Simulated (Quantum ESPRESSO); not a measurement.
**CrClO: magnetism against biaxial strain**

Aim: follow moments and order energies of CrClO with biaxial strain.

Program: Quantum ESPRESSO 7.5. Level of theory: PBE with U = 3.5 eV on Cr d (ortho-atomic projectors); plane waves with GBRV 1.5 PBE potentials, no spin-orbit coupling. Results are calculated unless marked as measured.

## 1. Starting point

The structure is orthorhombic, space group Pmmn (No. 59). The conventional cell has a = 3.190 Å, b = 3.867 Å, c = 7.952 Å, α = 90.00°, β = 90.00°, γ = 90.00°. Cr has 4 O at 1.98 to 2.03 Å and 2 Cl at 2.32 Å nearest. Nearest to Cl lie 2 Cr at 2.32 Å. O has 4 Cr at 1.98 to 2.03 Å nearest. Farther neighbours and most contacts between anions are not listed.

Structure file:

```cif
data_structure
_symmetry_space_group_name_H-M 'Pmmn:1'
_symmetry_Int_Tables_number 59
_cell_length_a 3.1901
_cell_length_b 3.8666
_cell_length_c 7.9525
_cell_angle_alpha 90.000
_cell_angle_beta 90.000
_cell_angle_gamma 90.000
_cell_volume 98.09
loop_
_atom_site_label
_atom_site_type_symbol
_atom_site_symmetry_multiplicity
_atom_site_Wyckoff_symbol
_atom_site_fract_x
_atom_site_fract_y
_atom_site_fract_z
_atom_site_occupancy
Cr1 Cr 2 a 0.00000 0.00000 0.10604 1
Cl1 Cl 2 b 0.00000 0.50000 0.68142 1
O1 O 2 b 0.50000 0.00000 0.94782 1
```

The cell comes from Materials Project 2023-11-01, a database of computed structures, and need not be the stable phase.

## 2. Biaxial 0.96, ferro ++

Lengths in the Cartesian xy plane scale by the factor; z is kept. Atoms keep their fractional places. Seeded atoms are those given a starting moment.

Contents of pw.in:

```
&CONTROL
  calculation = 'scf'
  prefix = 'pwscf'
  outdir = './tmp'
  pseudo_dir = './pseudo'
  disk_io = 'nowf'
  tprnfor = .true.
  tstress = .true.
/
&SYSTEM
  ibrav = 0
  celldm(1) = 8
  nat = 6
  ntyp = 3
  ecutwfc = 40
  ecutrho = 280
  nbnd = 40
  occupations = 'smearing'
  smearing = 'fd'
  degauss = 0.00367493
  nspin = 2
  starting_magnetization(1) = 0.2143
  starting_magnetization(2) = 0
  starting_magnetization(3) = 0
/
&ELECTRONS
  conv_thr = 1.2d-08
  electron_maxstep = 150
  mixing_beta = 0.3
/
ATOMIC_SPECIES
Cr     51.9961 cr_pbe_v1.5.uspp.F.UPF
Cl     35.4500 cl_pbe_v1.4.uspp.F.UPF
O      15.9990 o_pbe_v1.2.uspp.F.UPF
CELL_PARAMETERS alat
   0.7234043086375    0.0000000000000    0.0000000000000
   0.0000000000000    0.8768088557862    0.0000000000000
   0.0000000000000    0.0000000000000    1.8784965310651
ATOMIC_POSITIONS crystal
Cr      0.0000000000    0.0000000000    0.1060403200
Cr      0.5000000000    0.5000000000    0.8939596800
Cl      0.0000000000    0.5000000000    0.6814219400
Cl      0.5000000000    0.0000000000    0.3185780600
O       0.5000000000    0.0000000000    0.9478179000
O       0.0000000000    0.5000000000    0.0521821000
K_POINTS automatic
6 6 6 0 0 0
HUBBARD {ortho-atomic}
U Cr-3d 3.5000
```

Launch:

```sh
$ OMP_NUM_THREADS=1 mpirun -n 2 pw.x -nk 2 -in pw.in > pw.out
```

The log of the run:

```text
Program PWSCF v.7.5 starts

     Message from routine setup:
     using ibrav=0 with symmetry is DISCOURAGED, use correct ibrav instead

     K-points division:     npool     =       2
     Subspace diagonalization in iterative solution of the eigenvalue problem:

     bravais-lattice index     =            0
     lattice parameter (alat)  =       8.0000  a.u.
     unit-cell volume          =     610.0513 (a.u.)^3
     number of atoms/cell      =            6
     number of atomic types    =            3
     number of electrons       =        54.00
     number of Kohn-Sham states=           40
     kinetic-energy cutoff     =      40.0000  Ry
     charge density cutoff     =     280.0000  Ry
     scf convergence threshold =      1.2E-08
     mixing beta               =       0.3000
     number of iterations used =            8  plain     mixing
     Exchange-correlation= SLA  PW   PBE  PBE
                           (   1   4   3   4   0   0   0)
     Hubbard projectors: ortho-atomic
     Hubbard parameters of DFT+U (Dudarev formulation) in eV:
     U(Cr-3d) =  3.5000

     Internal variables: lda_plus_u =T, lda_plus_u_kind = 0

     Internal variables: orbital_resolved =F, hub_pot_fix =F, apply_U = F

     celldm(1)=   8.000000  celldm(2)=   0.000000  celldm(3)=   0.000000
     celldm(4)=   0.000000  celldm(5)=   0.000000  celldm(6)=   0.000000

     crystal axes: (cart. coord. in units of alat)
               a(1) = (   0.723404   0.000000   0.000000 )
               a(2) = (   0.000000   0.876809   0.000000 )
               a(3) = (   0.000000   0.000000   1.878497 )

     reciprocal axes: (cart. coord. in units 2 pi/alat)
               b(1) = (  1.382353  0.000000  0.000000 )
               b(2) = (  0.000000  1.140499  0.000000 )
               b(3) = (  0.000000  0.000000  0.532341 )

     PseudoPot. # 1 for Cr read from file:
     cr_pbe_v1.5.uspp.F.UPF
     Pseudo is Ultrasoft + core correction, Zval = 14.0

     PseudoPot. # 2 for Cl read from file:
     cl_pbe_v1.4.uspp.F.UPF
     Pseudo is Ultrasoft + core correction, Zval =  7.0

     PseudoPot. # 3 for O  read from file:
     o_pbe_v1.2.uspp.F.UPF
     Pseudo is Ultrasoft + core correction, Zval =  6.0

     atomic species   valence    mass     pseudopotential
     Cr               14.00    51.99610     Cr( 1.00)
     Cl                7.00    35.45000     Cl( 1.00)
     O                 6.00    15.99900     O ( 1.00)

     Starting magnetic structure
     atomic species   magnetization
     Cr              0.214
     Cl              0.000
     O               0.000

      8 Sym. Ops., with inversion, found ( 4 have fractional translation)

   Cartesian axes

     site n.     atom                  positions (alat units)
         1        Cr     tau(   1) = (   0.0000000   0.0000000   0.1991964  )
         2        Cr     tau(   2) = (   0.3617022   0.4384044   1.6793002  )
         3        Cl     tau(   3) = (   0.0000000   0.4384044   1.2800488  )
         4        Cl     tau(   4) = (   0.3617022   0.0000000   0.5984478  )
         5        O      tau(   5) = (   0.3617022   0.0000000   1.7804726  )
         6        O      tau(   6) = (   0.0000000   0.4384044   0.0980239  )

     number of k points=    64  Fermi-Dirac smearing, width (Ry)=  0.0037
                       cart. coord. in units 2pi/alat
        k(    1) = (   0.0000000   0.0000000   0.0000000), wk =   0.0046296
        k(    2) = (   0.0000000   0.0000000   0.0887234), wk =   0.0092593
        k(    3) = (   0.0000000   0.0000000   0.1774469), wk =   0.0092593
        k(    4) = (   0.0000000   0.0000000  -0.2661703), wk =   0.0046296
        k(    5) = (   0.0000000   0.1900832   0.0000000), wk =   0.0092593
        [... 59 further k-points ...]

     Dense  grid:    48307 G-vectors     FFT dimensions: (  32,  40,  81)

     Smooth grid:    20863 G-vectors     FFT dimensions: (  24,  30,  64)

     Check: negative core charge=   -0.000005
     Generating pointlists ...
     new r_m :   0.1856 (alat units)  1.4848 (a.u.) for type    1
     new r_m :   0.2222 (alat units)  1.7778 (a.u.) for type    2
     new r_m :   0.1856 (alat units)  1.4848 (a.u.) for type    3

     Initial potential from superposition of free atoms

     starting charge      52.0000, renormalised to      54.0000

     negative rho (up, down):  1.687E-02 1.642E-02

     STARTING HUBBARD OCCUPATIONS:

     =================== HUBBARD OCCUPATIONS ===================
     ------------------------ ATOM    1 ------------------------
     Tr[ns(  1)] (up, down, total) =   3.40000  0.00000  3.40000
     Atomic magnetic moment for atom   1 =   3.40000
     [... lines left out ...]
     ------------------------ ATOM    2 ------------------------
     Tr[ns(  2)] (up, down, total) =   3.40000  0.00000  3.40000
     Atomic magnetic moment for atom   2 =   3.40000
     [... lines left out ...]
     Number of occupied Hubbard levels =    6.8000

     Atomic wfc used for Hubbard projectors are orthogonalized

     Starting wfcs are   36 randomized atomic wfcs +    4 random wfcs

     Self-consistent Calculation

     iteration #  1     ecut=    40.00 Ry     beta= 0.30
     Davidson diagonalization with overlap
     ethr =  1.00E-02,  avg # of iterations =  6.0

     =================== HUBBARD OCCUPATIONS ===================
     ------------------------ ATOM    1 ------------------------
     Tr[ns(  1)] (up, down, total) =   3.49632  0.40830  3.90462
     Atomic magnetic moment for atom   1 =   3.08802
     [... lines left out ...]
     ------------------------ ATOM    2 ------------------------
     Tr[ns(  2)] (up, down, total) =   3.49632  0.40830  3.90462
     Atomic magnetic moment for atom   2 =   3.08802
     [... lines left out ...]
     Number of occupied Hubbard levels =    7.8092

     negative rho (up, down):  1.546E-02 1.785E-02

     total energy              =    -481.96752225 Ry
     estimated scf accuracy    <       1.49693119 Ry

     total magnetization       =     6.00 Bohr mag/cell
     absolute magnetization    =     6.49 Bohr mag/cell

     iteration #  2     ecut=    40.00 Ry     beta= 0.30
     Davidson diagonalization with overlap
     ethr =  2.77E-03,  avg # of iterations =  2.2

     negative rho (up, down):  1.472E-02 1.886E-02

     total energy              =    -482.23859284 Ry
     estimated scf accuracy    <       0.11759987 Ry

     total magnetization       =     6.00 Bohr mag/cell
     absolute magnetization    =     6.30 Bohr mag/cell

     [... further iterations left out ...]

     iteration # 11     ecut=    40.00 Ry     beta= 0.30
     Davidson diagonalization with overlap
     ethr =  5.07E-10,  avg # of iterations =  2.1

     negative rho (up, down):  1.429E-02 2.141E-02

     total energy              =    -482.27706613 Ry
     estimated scf accuracy    <       0.00000002 Ry

     total magnetization       =     6.00 Bohr mag/cell
     absolute magnetization    =     6.31 Bohr mag/cell

     iteration # 12     ecut=    40.00 Ry     beta= 0.30
     Davidson diagonalization with overlap
     ethr =  3.99E-11,  avg # of iterations =  2.3

     negative rho (up, down):  1.429E-02 2.141E-02

     Magnetic moment per site  (integrated on atomic sphere of radius R)
     atom   1 (R=0.186)  charge= 10.7068  magn=  2.4065
     atom   2 (R=0.186)  charge= 10.7068  magn=  2.4065
     atom   3 (R=0.222)  charge=  4.9615  magn= -0.0105
     atom   4 (R=0.222)  charge=  4.9615  magn= -0.0105
     atom   5 (R=0.186)  charge=  5.3856  magn= -0.0166
     atom   6 (R=0.186)  charge=  5.3856  magn= -0.0166

     End of self-consistent calculation

     =================== HUBBARD OCCUPATIONS ===================
     ------------------------ ATOM    1 ------------------------
     Tr[ns(  1)] (up, down, total) =   3.61363  0.60028  4.21391
     Atomic magnetic moment for atom   1 =   3.01335
     [... lines left out ...]
     ------------------------ ATOM    2 ------------------------
     Tr[ns(  2)] (up, down, total) =   3.61363  0.60028  4.21391
     Atomic magnetic moment for atom   2 =   3.01335
     [... lines left out ...]
     Number of occupied Hubbard levels =    8.4278

     Number of k-points >= 100: set verbosity='high' to print the bands.

     the Fermi energy is     8.2939 ev

!    total energy              =    -482.27706679 Ry
     estimated scf accuracy    <          3.4E-09 Ry
     smearing contrib. (-TS)   =      -0.00000000 Ry
     internal energy E=F+TS    =    -482.27706679 Ry

     The total energy is F=E-TS. E is the sum of the following terms:
     one-electron contribution =    -504.04125165 Ry
     hartree contribution      =     272.65991852 Ry
     xc contribution           =     -78.99124116 Ry
     ewald contribution        =    -172.15704130 Ry
     Hubbard energy            =       0.25254881 Ry

     total magnetization       =     6.00 Bohr mag/cell
     absolute magnetization    =     6.31 Bohr mag/cell

     convergence has been achieved in  12 iterations

     negative rho (up, down):  1.429E-02 2.141E-02

     Forces acting on atoms (cartesian axes, Ry/au):

     atom    1 type  1   force =     0.00000000    0.00000000    0.03032369
     atom    2 type  1   force =     0.00000000    0.00000000   -0.03032369
     atom    3 type  2   force =     0.00000000    0.00000000   -0.03200072
     atom    4 type  2   force =     0.00000000    0.00000000    0.03200072
     atom    5 type  3   force =     0.00000000    0.00000000   -0.01715683
     atom    6 type  3   force =     0.00000000    0.00000000    0.01715683

     Total force =     0.066902     Total SCF correction =     0.000150

     Computing stress (Cartesian axis) and pressure

     negative rho (up, down):  1.429E-02 2.141E-02
          total   stress  (Ry/bohr**3)                   (kbar)     P=      174.28
   0.00125778   0.00000000   0.00000000          185.03        0.00        0.00
   0.00000000   0.00149738   0.00000000            0.00      220.27        0.00
   0.00000000   0.00000000   0.00079901            0.00        0.00      117.54

=------------------------------------------------------------------------------=
   JOB DONE.
=------------------------------------------------------------------------------=
```

The job ended after 64 s (2 MPI ranks of AMD EPYC 9R45, shared host; peak memory 0.58 GiB).

Spin moment in the atom's sphere by atom:

| atom | spin moment in the atom's sphere (μB) |
| --- | --- |
| Cr1 | 2.41 |
| Cr2 | 2.41 |
| Cl3 | -0.01 |
| Cl4 | -0.01 |
| O5 | -0.02 |
| O6 | -0.02 |

Read from the output:

- smearing term TS: 1.41e-10 eV
- pressure: 17.43 GPa
- magnetization: 6 μB
- absolute magnetization: 6.306 μB
- final state: ferromagnetic

## 3. Biaxial 0.96, antiferro +-

pw.in, as its differences from that of step 2:

```diff
@@ -13,6 +13,6 @@
   nat = 6
-  ntyp = 3
+  ntyp = 4
   ecutwfc = 40
   ecutrho = 280
-  nbnd = 40
+  nbnd = 37
   occupations = 'smearing'
@@ -22,4 +22,5 @@
   starting_magnetization(1) = 0.2143
-  starting_magnetization(2) = 0
+  starting_magnetization(2) = -0.2143
   starting_magnetization(3) = 0
+  starting_magnetization(4) = 0
 /
@@ -31,3 +32,4 @@
 ATOMIC_SPECIES
-Cr     51.9961 cr_pbe_v1.5.uspp.F.UPF
+Cr1    51.9961 cr_pbe_v1.5.uspp.F.UPF
+Cr2    51.9961 cr_pbe_v1.5.uspp.F.UPF
 Cl     35.4500 cl_pbe_v1.4.uspp.F.UPF
@@ -39,4 +41,4 @@
 ATOMIC_POSITIONS crystal
-Cr      0.0000000000    0.0000000000    0.1060403200
-Cr      0.5000000000    0.5000000000    0.8939596800
+Cr1     0.0000000000    0.0000000000    0.1060403200
+Cr2     0.5000000000    0.5000000000    0.8939596800
 Cl      0.0000000000    0.5000000000    0.6814219400
@@ -48,2 +50,3 @@
 HUBBARD {ortho-atomic}
-U Cr-3d 3.5000
+U Cr1-3d 3.5000
+U Cr2-3d 3.5000
```

The log of the run:

```text
     [... lines left out ...]
Program PWSCF v.7.5 starts
     [... lines left out ...]
     number of atoms/cell      =            6
     [... lines left out ...]
     number of electrons       =        54.00
     number of Kohn-Sham states=           37
     kinetic-energy cutoff     =      40.0000  Ry
     charge density cutoff     =     280.0000  Ry
     scf convergence threshold =      1.2E-08
     [... lines left out ...]
      4 Sym. Ops. (no inversion) found
     [... lines left out ...]
     number of k points=    64  Fermi-Dirac smearing, width (Ry)=  0.0037
     [... lines left out ...]
     iteration # 12     ecut=    40.00 Ry     beta= 0.30
     [... lines left out ...]
     Magnetic moment per site  (integrated on atomic sphere of radius R)
     atom   1 (R=0.186)  charge= 10.7046  magn=  2.3776
     atom   2 (R=0.186)  charge= 10.7046  magn= -2.3776
     atom   3 (R=0.222)  charge=  4.9608  magn=  0.0126
     atom   4 (R=0.222)  charge=  4.9608  magn= -0.0126
     atom   5 (R=0.186)  charge=  5.3878  magn= -0.0172
     atom   6 (R=0.186)  charge=  5.3878  magn=  0.0172
     [... lines left out ...]
     Tr[ns(  1)] (up, down, total) =   3.59641  0.61580  4.21222
     [... lines left out ...]
     Tr[ns(  2)] (up, down, total) =   0.61580  3.59641  4.21220
     [... lines left out ...]
     the Fermi energy is     8.0160 ev
!    total energy              =    -482.27470475 Ry
     estimated scf accuracy    <          7.9E-09 Ry
     smearing contrib. (-TS)   =      -0.00000000 Ry
     [... lines left out ...]
     total magnetization       =     0.00 Bohr mag/cell
     absolute magnetization    =     6.29 Bohr mag/cell
     convergence has been achieved in  12 iterations
     [... lines left out ...]
     Total force =     0.061686     Total SCF correction =     0.000092
     [... lines left out ...]
          total   stress  (Ry/bohr**3)                   (kbar)     P=      173.53
     [... lines left out ...]
```

It took 61 s on 2 MPI ranks; peak memory 0.56 GiB; 2 min of CPU time.

Spin moment in the atom's sphere by atom:

| atom | spin moment in the atom's sphere (μB) |
| --- | --- |
| Cr1 | 2.38 |
| Cr2 | -2.38 |
| Cl3 | 0.01 |
| Cl4 | -0.01 |
| O5 | -0.02 |
| O6 | 0.02 |

Read from the output:

| Item | Value |
| --- | --- |
| smearing term TS | 1.01e-10 eV |
| pressure | 17.35 GPa |
| magnetization | 0 μB |
| absolute magnetization | 6.292 μB |
| final state | antiferromagnetic |

(Part 1 of 2 ends here.)

[Logs and program files are shortened in this print: banners, set-up blocks, solver, clock and traceback lines can be left out without a mark of their own.]

[Logs are printed without paths, hosts, clocks, repeated set-up lines and the standing remarks that a program may print on its own settings, such as how far it seeks lower states.]

[Hosts, paths, dates, database ids (printed as entryN), source tags and the programs' standing remarks are cut or masked in the printed files.]

[Where a cell is said to come from a database of computed structures, the database is the Materials Project.]
